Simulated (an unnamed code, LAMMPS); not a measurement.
# Glassy 68GeO2-29SrO-3Gd2O3 (mol %) (105 atoms): a short ab initio trajectory

Wanted: a short trajectory of glassy 68GeO2-29SrO-3Gd2O3 (mol %) (105 atoms) with its pair distributions.

Calculated with the unnamed code; Kohn-Sham DFT, PBE, PAW (set soft_2), plane waves.

## Step 1: Starting point

The cell holds 105 atoms: 26 Ge, 11 Sr, 2 Gd and 66 O. Cell: a = 11.834 Å, b = 11.834 Å, c = 11.834 Å, α = 90.0°, β = 90.0°, γ = 90.0°. 105 atoms (26 Ge, 11 Sr, 2 Gd, 66 O) placed at random at 4.23 g/cm³, melted at 4000 K for 10 ps at fixed volume with the Morse and Coulomb pair potential with partial charges (Pedone, Malavasi, Menziani, Cormack and Segre, J. Phys. Chem. B 110, 11780 (2006)). Quenched from 4000 K to 300 K at 20 K/ps and fixed volume, held 5 ps, then minimised at fixed cell.

Limits known from the start: The quench rate of 20 K/ps is orders of magnitude faster than experiment, which tends to freeze in extra defects. The starting topology of bonds comes from the classical model. Without a Hubbard term or exact exchange, open shells on Gd are likely too delocalised. The Brillouin zone is sampled at Γ only, in a cell whose shortest periodic width is 12 Å. Spin–orbit coupling is left out, which matters for the levels of the heavy elements.

## Step 2: Making the structure

A classical potential makes the cell.

This step: classical MD, Morse and Coulomb pair potential with partial charges (Pedone, Malavasi, Menziani, Cormack and Segre, J. Phys. Chem. B 110, 11780 (2006)) (LAMMPS 22 Jul 2025 - Update 4).

Contents of in.lmp:

```
# melt-quench of Ge26Sr11Gd2O66
units metal
atom_style charge
boundary p p p
region box block 0 11.8340 0 11.8340 0 11.8340
create_box 4 box
mass 1 72.6300   # Ge
mass 2 87.6200   # Sr
mass 3 157.2500   # Gd
mass 4 15.9990   # O
create_atoms 1 random 26 600850 NULL overlap 1.5 maxtry 2000
create_atoms 2 random 11 600857 NULL overlap 1.5 maxtry 2000
create_atoms 3 random 2 600864 NULL overlap 1.5 maxtry 2000
create_atoms 4 random 66 600871 NULL overlap 1.5 maxtry 2000
pair_style hybrid/overlay pedone 5.5 coul/long 8.0
pair_coeff * * coul/long
pair_coeff 1 4 pedone 0.158118 2.294230 2.261313 5   # Ge-O
pair_coeff 2 4 pedone 0.019623 1.886000 3.328330 3   # Sr-O
pair_coeff 3 4 pedone 0.000132 2.013000 4.351589 3   # Gd-O
pair_coeff 4 4 pedone 0.042395 1.379316 3.618701 22   # O-O
set type 1 charge 2.4
set type 2 charge 1.2
set type 3 charge 1.8
set type 4 charge -1.2
kspace_style pppm 1.0e-4
neigh_modify delay 0 every 1 check yes
thermo_style custom step time temp pe press density
thermo_modify norm yes
timestep 0.002
thermo 100
min_style cg
minimize 1e-4 1e-4 200 2000
reset_timestep 0
velocity all create 4000 600851 mom yes dist gaussian
# [... 14 lines left out ...]
thermo 1250
fix md all nvt temp 300 300 0.2
run 2500 post no
unfix md
thermo 100
min_style cg
minimize 0 1e-3 2000 20000
write_dump all custom glass.dump id type xs ys zs modify sort id
```

Run with:

```
> lmp -in in.lmp -log none -nocite
```

Numbers of over 12 decimals in the logs are rounded to 6 here.

The log of the run:

```text
LAMMPS (22 Jul 2025 - Update 4)
Created orthogonal box = (0 0 0) to (11.834 11.834 11.834)
Created 26 atoms
Created 11 atoms
Created 2 atoms
Created 66 atoms
PPPM initialization ...
  G vector (1/distance) = 0.37474383
  grid = 12 12 12
  estimated relative force accuracy = 7.9829544e-05
   Step          Time           Temp          PotEng         Press         Density
         0   0              0              0.01057796     667610.07      4.2309491
        90   0.18           0             -14.005304      5065.4688      4.2309491
90 steps with 105 atoms
Minimization stats:
  Stopping criterion = energy tolerance
[... 36 lines left out ...]
    100000   200            312.7332      -14.132753      2485.7301      4.2309491
    101000   202            290.47951     -14.134337     -7867.253       4.2309491
2500 steps with 105 atoms
   Step          Time           Temp          PotEng         Press         Density
    101000   202            290.47951     -14.134337     -7867.253       4.2309491
    101017   202.034        290.47951     -14.171393     -669.57044      4.2309491
17 steps with 105 atoms
Minimization stats:
  Stopping criterion = linesearch alpha is zero
  Energy initial, next-to-last, final =
     -14.1343366507597  -14.1713927396932  -14.1713927396932
  Force two-norm initial, final = 13.293223 0.67460729
  Iterations, force evaluations = 17 67
```

## Step 3: Dynamics at 600 K

A Langevin thermostat couples each atom to a heat bath, at the price of damped dynamics. The time step is 1.0 fs.

Contents of input.yaml:

```yaml
crystal:
  lattice:
    - [11.834, 0.0, 0.0]
    - [0.0, 11.834, 0.0]
    - [0.0, 0.0, 11.834]
  atoms:
    - { symbol: Ge, position: [0.98172, 0.60638, 0.0202] }
    - { symbol: Ge, position: [0.33628, 0.78385, 0.53837] }
    - { symbol: Ge, position: [0.48995, 0.26548, 0.53294] }
    - { symbol: Ge, position: [0.60839, 0.8053, 0.22375] }
    - { symbol: Ge, position: [0.78192, 0.46635, 0.86674] }
    - { symbol: Ge, position: [0.66034, 0.06832, 0.26735] }
    - { symbol: Ge, position: [0.93786, 0.23137, 0.23116] }
    - { symbol: Ge, position: [0.02446, 0.09393, 0.7293] }
    - { symbol: Ge, position: [0.45828, 0.82439, 0.02033] }
    - { symbol: Ge, position: [0.52055, 0.59055, 0.63257] }
    - { symbol: Ge, position: [0.24381, 0.39652, 0.48138] }
    - { symbol: Ge, position: [0.80098, 0.74332, 0.49267] }
    - { symbol: Ge, position: [0.77733, 0.18138, 0.82412] }
    - { symbol: Ge, position: [0.8831, 0.50524, 0.60178] }
    - { symbol: Ge, position: [0.13992, 0.38364, 0.10875] }
    - { symbol: Ge, position: [0.57888, 0.81564, 0.77883] }
    - { symbol: Ge, position: [0.70994, 0.95356, 0.00465] }
    - { symbol: Ge, position: [0.16879, 0.29474, 0.8472] }
    - { symbol: Ge, position: [0.13932, 0.52016, 0.70992] }
    - { symbol: Ge, position: [0.94139, 0.75682, 0.24622] }
    - { symbol: Ge, position: [0.54067, 0.53523, 0.01035] }
    - { symbol: Ge, position: [0.44644, 0.37042, 0.81112] }
    - { symbol: Ge, position: [0.0765, 0.1608, 0.46262] }
    - { symbol: Ge, position: [0.9759, 0.9862, 0.0815] }
    - { symbol: Ge, position: [0.25381, 0.00044, 0.01014] }
    - { symbol: Ge, position: [0.18909, 0.6411, 0.33786] }
    - { symbol: Sr, position: [0.89829, 0.8183, 0.80924] }
    - { symbol: Sr, position: [0.69668, 0.4743, 0.35287] }
    - { symbol: Sr, position: [0.20303, 0.82136, 0.82416] }
    - { symbol: Sr, position: [0.07525, 0.87119, 0.52899] }
    - { symbol: Sr, position: [0.44767, 0.54718, 0.29669] }
    - { symbol: Sr, position: [0.37002, 0.01261, 0.30459] }
    - { symbol: Sr, position: [0.31375, 0.0734, 0.65664] }
    - { symbol: Sr, position: [0.67198, 0.26598, 0.07269] }
    - { symbol: Sr, position: [0.5076, 0.08745, 0.83423] }
    - { symbol: Sr, position: [0.41732, 0.26216, 0.10636] }
    - { symbol: Sr, position: [0.27316, 0.62318, 0.00567] }
    - { symbol: Gd, position: [0.78727, 0.21981, 0.51471], spin: -7.0 }
    - { symbol: Gd, position: [0.57795, 0.96001, 0.50617], spin: 7.0 }
    - { symbol: O, position: [0.8933, 0.79696, 0.59072] }
    - { symbol: O, position: [0.80849, 0.29224, 0.23256] }
    - { symbol: O, position: [0.3016, 0.04329, 0.8809] }
    - { symbol: O, position: [0.69268, 0.85503, 0.86332] }
    - { symbol: O, position: [0.66248, 0.51494, 0.93304] }
    - { symbol: O, position: [0.08953, 0.51452, 0.0619] }
    - { symbol: O, position: [0.13509, 0.18133, 0.76285] }
    - { symbol: O, position: [0.81837, 0.59824, 0.50968] }
    - { symbol: O, position: [0.09504, 0.40777, 0.79328] }
    - { symbol: O, position: [0.40485, 0.6774, 0.60494] }
    - { symbol: O, position: [0.37927, 0.34325, 0.47178] }
    - { symbol: O, position: [0.23524, 0.72455, 0.44992] }
    - { symbol: O, position: [0.05652, 0.69346, 0.31327] }
    - { symbol: O, position: [0.47409, 0.83326, 0.17101] }
    - { symbol: O, position: [0.67822, 0.80753, 0.51591] }
    - { symbol: O, position: [0.27148, 0.39672, 0.15884] }
    - { symbol: O, position: [0.16499, 0.05019, 0.44253] }
    - { symbol: O, position: [0.01702, 0.55461, 0.63667] }
    - { symbol: O, position: [0.49755, 0.67219, 0.03341] }
    - { symbol: O, position: [0.78001, 0.31884, 0.87849] }
    - { symbol: O, position: [0.10817, 0.98882, 0.01765] }
    - { symbol: O, position: [0.22533, 0.45821, 0.61106] }
    - { symbol: O, position: [0.20311, 0.61546, 0.79132] }
    - { symbol: O, position: [0.5521, 0.54796, 0.49966] }
    - { symbol: O, position: [0.70917, 0.09006, 0.91312] }
    - { symbol: O, position: [0.86679, 0.947, 0.99441] }
    - { symbol: O, position: [0.46144, 0.25948, 0.67829] }
    - { symbol: O, position: [0.54944, 0.15487, 0.23856] }
    - { symbol: O, position: [0.0509, 0.95586, 0.74198] }
    - { symbol: O, position: [0.30664, 0.32646, 0.82613] }
    - { symbol: O, position: [0.21009, 0.50517, 0.39051] }
    - { symbol: O, position: [0.14522, 0.29697, 0.98958] }
    - { symbol: O, position: [0.46927, 0.12288, 0.50017] }
    - { symbol: O, position: [0.55319, 0.45087, 0.12852] }
    - { symbol: O, position: [0.72004, 0.05236, 0.13659] }
    - { symbol: O, position: [0.6226, 0.67384, 0.27402] }
    - { symbol: O, position: [0.88922, 0.52763, 0.94232] }
    - { symbol: O, position: [0.04012, 0.32858, 0.19658] }
    - { symbol: O, position: [0.97769, 0.88545, 0.1889] }
    [... 21 atom lines left out ...]
    - { symbol: O, position: [0.41829, 0.86836, 0.45801] }
    - { symbol: O, position: [0.00332, 0.12282, 0.58598] }
    - { symbol: O, position: [0.31042, 0.86255, 0.01667] }
    - { symbol: O, position: [0.80894, 0.49572, 0.72754] }
    - { symbol: O, position: [0.49595, 0.47405, 0.71712] }
    - { symbol: O, position: [0.46235, 0.8021, 0.86627] }
magnetization:
  spin_polarized: true
kpoints:
  mp_grid: { grid: [1, 1, 1] }
hamiltonian:
  xc: pbe
scf:
  occupations: { method: gaussian, width: 0.025 }
output:
  forces: true
md:
  timestep: 1.0
  n_steps: 50
  ensemble: nvt_langevin
  temperature: 600
  initial_velocities: maxwell_boltzmann
  seed: 5033
```

Run with:

```
> dft run input.yaml --threads 8 --pin off --max-ram 15872MiB --backend cpu --events-out ev --progress --plain --runs-dir out
```

The log of the run:

```text
Warning: md: disabling space-group detection — thermal motion breaks the input geometry's symmetry, so no spatial operation reduces the k-mesh or symmetrises the density; time reversal is kept, so that k and −k are solved as one point where they differ and the mesh holds both, and exact exchange and, on two spinor components, a DFT+U term hold to it where the run has them: [...]
Engine: dft, x86_64-unknown-linux-gnu
Pseudopotentials: kind: paw
Pseudopotential: Ge, paw, valence charge 14, recommended cutoff 420 eV (normal), Ge.paw
Pseudopotential: Sr, paw, valence charge 10, recommended cutoff 420 eV (normal), Sr.paw
Pseudopotential: Gd, paw, valence charge 18, recommended cutoff 420 eV (normal), Gd.paw
Pseudopotential: O, paw, valence charge 6, recommended cutoff 420 eV (normal), O.paw
[... 5 lines on functional and potentials left out ...]
Crystal: 105 atoms, lattice volume = 1657.275 Å³
Basis set: ecut = 420 eV, 32423 PW (Γ), exchange–correlation on 160×160×160 points (8 copies of the dense FFT grid, shifted against one another)
Bands: 565, of which v1, the nominal top of the filled ones, is band 453 counted from 1 (452 counted from 0)
Symmetry: 1 space group operations
k-points: 1
[... 9 lines on functional and potentials left out ...]
Initial density: superposition of atomic densities (chi_scale 0.1, normalization cell, long waves 20 % of neutral atoms (reshape's long-wave potential 1.20 eV rms, cloud 2.62 Å wide))
Starting moments: Σ|m| = 14 μB on 2 of 105 sites
Initial wavefunctions: pseudopotential atomic-orbital guess
Functional: x = pbe(κ = 0.804, μ = 0.219515), c = pbe(β = 0.066725)
SCF iter   1: F=—  HF=-206929.430530 eV  |F-HF|=—  |Δ(HF+E_count)|=         —  Δρ=1.36e-1 (↑1.36e-1 ↓1.36e-1)  dr2=1.88e3  dr2_m=5.51e1  M=0.165 μB ∫|m|=2.055 μB  β_m=0.02  ethr=3.10e-3  ⟨swp⟩=8.0  Hψ=5498  notcnv=0  defer=58
Mixer restart at iter 1: flushing history
preconditioner: auto → Resta (q_TF=auto, 2.467 Å⁻¹)  ε∞=3.3  [insulator: Δε(μ)=0.030 eV  Ē_g=17.734 eV  σ=0.025 eV  W_gap=0.60  n_scr=436 (ndim 8)  ℏωp=27.1 eV  f_vac=0.079  D(μ)=55.80/eV (n_scr^D=436)  ε∞_Penn≈3.3]
spin=Collinear: Resta preconditioning applied to the charge; magnetization (m = ρ↑ − ρ↓) channel mixes plain (no charge-response kernel on spin).
SCF iter   2: F=—  HF=-206881.101810 eV  |F-HF|=—  |Δ(HF+E_count)|=    4.83e1  Δρ=1.29e-1 (↑1.29e-1 ↓1.29e-1)  dr2=1.64e3  dr2_m=5.24e1  M=-0.008 μB ∫|m|=1.379 μB  β_m=0.02  ethr=3.10e-3  ⟨swp⟩=2.5  Hψ=2179  notcnv=0  defer=188
Mixer restart at iter 2: flushing history
SCF iter   3: F=—  HF=-206840.736254 eV  |F-HF|=—  |Δ(HF+E_count)|=    4.04e1  Δρ=1.21e-1 (↑6.27e-2 ↓1.21e-1)  dr2=7.84e2  dr2_m=4.42e1  M=-6.934 μB ∫|m|=7.727 μB  β_m=0.03  ethr=3.10e-3  ⟨swp⟩=3.0  Hψ=2113  notcnv=0  defer=209
Mixer restart at iter 3: flushing history
SCF iter   4: F=—  HF=-206833.514262 eV  |F-HF|=—  |Δ(HF+E_count)|=    7.22e0  Δρ=6.60e-2 (↑5.98e-2 ↓6.60e-2)  dr2=1.12e2  dr2_m=4.07e1  M=0.000 μB ∫|m|=14.357 μB  β_m=0.08  ethr=3.10e-3  ⟨swp⟩=4.5  Hψ=2527  notcnv=0  defer=202
Mixer restart at iter 4: flushing history
SCF iter   5: F=—  HF=-206831.238757 eV  |F-HF|=—  |Δ(HF+E_count)|=    2.28e0  Δρ=6.21e-2 (↑5.63e-2 ↓6.21e-2)  dr2=1.06e2  dr2_m=3.50e1  M=0.000 μB ∫|m|=14.311 μB  β_m=0.12  ethr=3.10e-3  ⟨swp⟩=2.0  Hψ=1316  notcnv=0  defer=202
Mixer restart at iter 5: flushing history
SCF iter   6: F=—  HF=-206827.901038 eV  |F-HF|=—  |Δ(HF+E_count)|=    3.34e0  Δρ=5.64e-2 (↑5.14e-2 ↓5.64e-2)  dr2=9.77e1  dr2_m=2.76e1  M=0.000 μB ∫|m|=14.258 μB  β_m=0.20  ethr=3.10e-3  ⟨swp⟩=2.0  Hψ=938  notcnv=0  defer=202
Mixer restart at iter 6: flushing history
SCF iter   7: F=—  HF=-206823.031178 eV  |F-HF|=—  |Δ(HF+E_count)|=    4.87e0  Δρ=4.84e-2 (↑4.46e-2 ↓4.84e-2)  dr2=8.53e1  dr2_m=1.85e1  M=0.000 μB ∫|m|=14.179 μB  β_m=0.33  ethr=3.10e-3  ⟨swp⟩=2.0  Hψ=938  notcnv=0  defer=202
Mixer restart at iter 7: flushing history
SCF iter   8: F=—  HF=-206816.171720 eV  |F-HF|=—  |Δ(HF+E_count)|=    6.86e0  Δρ=3.74e-2 (↑3.52e-2 ↓3.74e-2)  dr2=6.79e1  dr2_m=8.90e0  M=0.000 μB ∫|m|=14.086 μB  β_m=0.61  ethr=3.10e-3  ⟨swp⟩=2.0  Hψ=2032  notcnv=0  defer=203
Mixer restart at iter 8: flushing history
SCF iter   9: F=—  HF=-206807.532823 eV  |F-HF|=—  |Δ(HF+E_count)|=    8.64e0  Δρ=2.43e-2 (↑2.39e-2 ↓2.43e-2)  dr2=4.46e1  dr2_m=1.68e0  M=0.000 μB ∫|m|=14.026 μB  β_m=0.30  ethr=3.10e-3  ⟨swp⟩=2.0  Hψ=2029  notcnv=0  defer=209
Mixer restart at iter 9: flushing history
spin-set hold released at iteration 9 (site moments contracting): the magnetisation degrees of freedom join the quasi-Newton model from the next iteration; the mixer history was flushed
SCF iter  10: F=—  HF=-206804.785489 eV  |F-HF|=—  |Δ(HF+E_count)|=    2.75e0  Δρ=1.76e-2 (↑1.74e-2 ↓1.76e-2)  dr2=2.23e1  dr2_m=1.01e0  M=0.000 μB ∫|m|=14.039 μB  β_m=0.65  ethr=3.10e-3  ⟨swp⟩=2.0  Hψ=2028  notcnv=0  defer=209
SCF iter  11: F=—  HF=-206803.206548 eV  |F-HF|=—  |Δ(HF+E_count)|=    1.58e0  Δρ=4.52e-3 (↑4.52e-3 ↓4.48e-3)  dr2=1.44e0  dr2_m=9.54e-4  M=0.000 μB ∫|m|=14.108 μB  β_m=0.63  ethr=2.46e-3  ⟨swp⟩=4.5  Hψ=2719  notcnv=0  defer=207
[...]
md step     2: t =     2.00 fs  T =   625.2 K  F+E_penalty+E_count = -206803.37788226 eV  E_kin = 8.484872 eV  (8 SCF iters)
md step     3: t =     3.00 fs  T =   625.5 K  F+E_penalty+E_count = -206803.53801477 eV  E_kin = 8.489469 eV  (9 SCF iters)
md step     4: t =     4.00 fs  T =   645.5 K  F+E_penalty+E_count = -206803.73046515 eV  E_kin = 8.760350 eV  (9 SCF iters)
md step     5: t =     5.00 fs  T =   670.3 K  F+E_penalty+E_count = -206803.96432078 eV  E_kin = 9.097478 eV  (6 SCF iters)
md step     6: t =     6.00 fs  T =   688.9 K  F+E_penalty+E_count = -206804.23454316 eV  E_kin = 9.349451 eV  (6 SCF iters)
md step     7: t =     7.00 fs  T =   722.4 K  F+E_penalty+E_count = -206804.54077524 eV  E_kin = 9.804054 eV  (6 SCF iters)
md step     8: t =     8.00 fs  T =   763.4 K  F+E_penalty+E_count = -206804.89142622 eV  E_kin = 10.360681 eV  (6 SCF iters)
md step     9: t =     9.00 fs  T =   772.5 K  F+E_penalty+E_count = -206805.27056919 eV  E_kin = 10.484676 eV  (6 SCF iters)
md step    10: t =    10.00 fs  T =   796.8 K  F+E_penalty+E_count = -206805.64709151 eV  E_kin = 10.814996 eV  (9 SCF iters)
md step    11: t =    11.00 fs  T =   836.6 K  F+E_penalty+E_count = -206805.99942992 eV  E_kin = 11.353925 eV  (6 SCF iters)
md step    12: t =    12.00 fs  T =   844.7 K  F+E_penalty+E_count = -206806.29677581 eV  E_kin = 11.464740 eV  (6 SCF iters)
md step    13: t =    13.00 fs  T =   853.5 K  F+E_penalty+E_count = -206806.52311398 eV  E_kin = 11.583749 eV  (6 SCF iters)
md step    14: t =    14.00 fs  T =   869.6 K  F+E_penalty+E_count = -206806.67024731 eV  E_kin = 11.802331 eV  (6 SCF iters)
md step    15: t =    15.00 fs  T =   865.7 K  F+E_penalty+E_count = -206806.73454107 eV  E_kin = 11.748944 eV  (6 SCF iters)
md step    16: t =    16.00 fs  T =   859.7 K  F+E_penalty+E_count = -206806.72686204 eV  E_kin = 11.667751 eV  (6 SCF iters)
md step    17: t =    17.00 fs  T =   849.2 K  F+E_penalty+E_count = -206806.64167061 eV  E_kin = 11.525864 eV  (6 SCF iters)
md step    18: t =    18.00 fs  T =   832.9 K  F+E_penalty+E_count = -206806.47893645 eV  E_kin = 11.303816 eV  (6 SCF iters)
md step    19: t =    19.00 fs  T =   810.7 K  F+E_penalty+E_count = -206806.25927088 eV  E_kin = 11.003582 eV  (6 SCF iters)
md step    20: t =    20.00 fs  T =   787.9 K  F+E_penalty+E_count = -206805.99863928 eV  E_kin = 10.693315 eV  (9 SCF iters)
md step    21: t =    21.00 fs  T =   768.7 K  F+E_penalty+E_count = -206805.70399423 eV  E_kin = 10.432708 eV  (6 SCF iters)
md step    22: t =    22.00 fs  T =   734.6 K  F+E_penalty+E_count = -206805.39018539 eV  E_kin = 9.969833 eV  (6 SCF iters)
md step    23: t =    23.00 fs  T =   710.8 K  F+E_penalty+E_count = -206805.07391858 eV  E_kin = 9.647509 eV  (6 SCF iters)
[...]
md step    43: t =    43.00 fs  T =   577.8 K  F+E_penalty+E_count = -206803.03963125 eV  E_kin = 7.842507 eV  (6 SCF iters)
md step    44: t =    44.00 fs  T =   590.3 K  F+E_penalty+E_count = -206803.11942656 eV  E_kin = 8.011736 eV  (6 SCF iters)
md step    45: t =    45.00 fs  T =   607.3 K  F+E_penalty+E_count = -206803.26011567 eV  E_kin = 8.242931 eV  (6 SCF iters)
md step    46: t =    46.00 fs  T =   623.6 K  F+E_penalty+E_count = -206803.44576111 eV  E_kin = 8.464153 eV  (6 SCF iters)
md step    47: t =    47.00 fs  T =   640.3 K  F+E_penalty+E_count = -206803.67234731 eV  E_kin = 8.690983 eV  (6 SCF iters)
md step    48: t =    48.00 fs  T =   645.0 K  F+E_penalty+E_count = -206803.93524334 eV  E_kin = 8.754014 eV  (6 SCF iters)
md step    49: t =    49.00 fs  T =   670.7 K  F+E_penalty+E_count = -206804.22139338 eV  E_kin = 9.103060 eV  (6 SCF iters)
md step    50: t =    50.00 fs  T =   673.3 K  F+E_penalty+E_count = -206804.51343603 eV  E_kin = 9.137586 eV  (9 SCF iters)
SCF converged after 9 iterations
Magnetization: 0.0000 μB (453.0000 up, 453.0000 down)
Absolute magnetization: 14.0478 μB (∫|ρ↑−ρ↓|, with the PAW one-centre terms)
Spin contamination: 7.0142 ħ² per cell (⟨S²⟩ above its minimum at these occupations)
Per-site moments (μB) at R_I (Å): [(1.441213169979182e-6, 0.699330), (9.709154438692857e-5, 0.691072), (3.257615692709601e-5, 0.715865), (8.32119124481355e-5, 0.681816), (-2.155684168600006e-5, 0.716925), [...]
Free energy (F): -206804.513436 eV
Harris-Foulkes:  -206804.513436 eV  (|F-HF|=1.58e-8)
Internal energy: -206804.513436 eV  (E = F + TS)
E sigma→0 (E₀):  -206804.513436 eV
Fermi energy:    6.235934 eV
--- Per-component energies (eV) ---
  E_band       = -7199.094886
  E_kinetic    = 17914.756083
  E_local      = -118571.995910  (includes V_loc(G=0)·N_el)
  E_nonlocal   = 17009.739971
  E_hartree    = 48983.411720
  E_xc         = -9169.458717
  E_vxc        = -10136.602614  (∫ρ·V_xc dr)
  E_paw        = -105633.537277  (= ΣΔE_a)
  E_vpaw       = -11381.983739  (= ΣTr[D̂ρ^β])
  E_aug_tail   = 0.167840  (compensation charges beyond the density's cutoff)
  E_ewald      = -57337.597147
  E_smearing   = -0.000000  (= −TS)
  E_closure    = 0.000000  (closes the sum)
  Σ components = -206804.513436   (vs F -206804.513436, Δ=0.00e0)
--- Forces (eV/Å), atoms counted from 1 ---
  atom   1  Ge    -0.51865757    -1.95333426     1.42253155
  atom   2  Ge     0.98128751    -3.32781573    -1.21320117
  atom   3  Ge     1.32013764     1.48185847    -2.68358147
  atom   4  Ge     0.05574098     3.01473903    -1.51103326
  atom   5  Ge    -0.74052165     1.04847200    -1.47380099
  atom   6  Ge     1.04548080    -3.51740867     1.88992836
  atom   7  Ge     1.86877522    -0.75794113     1.58248996
  atom   8  Ge    -3.63855079     0.28758330     0.30843779
  atom   9  Ge    -0.14702008    -1.75253189     1.57585523
  atom  10  Ge    -1.42538263     0.48955502     3.29618858
  atom  11  Ge     0.29334043    -0.94375203     0.42646205
  atom  12  Ge     1.49303349    -1.47987137    -2.04738334
  atom  13  Ge     1.51092309    -1.89496514     0.51715145
  atom  14  Ge    -1.07522397     1.51973133    -0.70172399
[...]
atom 104  O     -0.58656280    -0.19016740     0.17111214
  atom 105  O      0.16499476    -0.35466065     0.36081689
  max |Σ_I F_I| component: 7.41e-5 eV/Å
--- MD trajectory: 50 steps, t = 0.0 → 50.0 fs ---
  final state: T = 673.3 K   F+E_penalty+E_count = -206804.51343603 eV   E_kin = 9.137586 eV
```

Run time: 5.8 min. Hardware: 8 threads of AMD EPYC 9R45, shared host; peak memory 5.1 GiB.

The program notes that it switched symmetry off.

[end of part 1 of 3]

[Logs are printed without paths, hosts, clocks, repeated set-up lines and the standing remarks that a program may print on its own settings, such as how far it seeks lower states.]

[Hosts, paths, dates, database ids (printed as entryN), source tags and the programs' standing remarks are cut or masked in the printed files.]
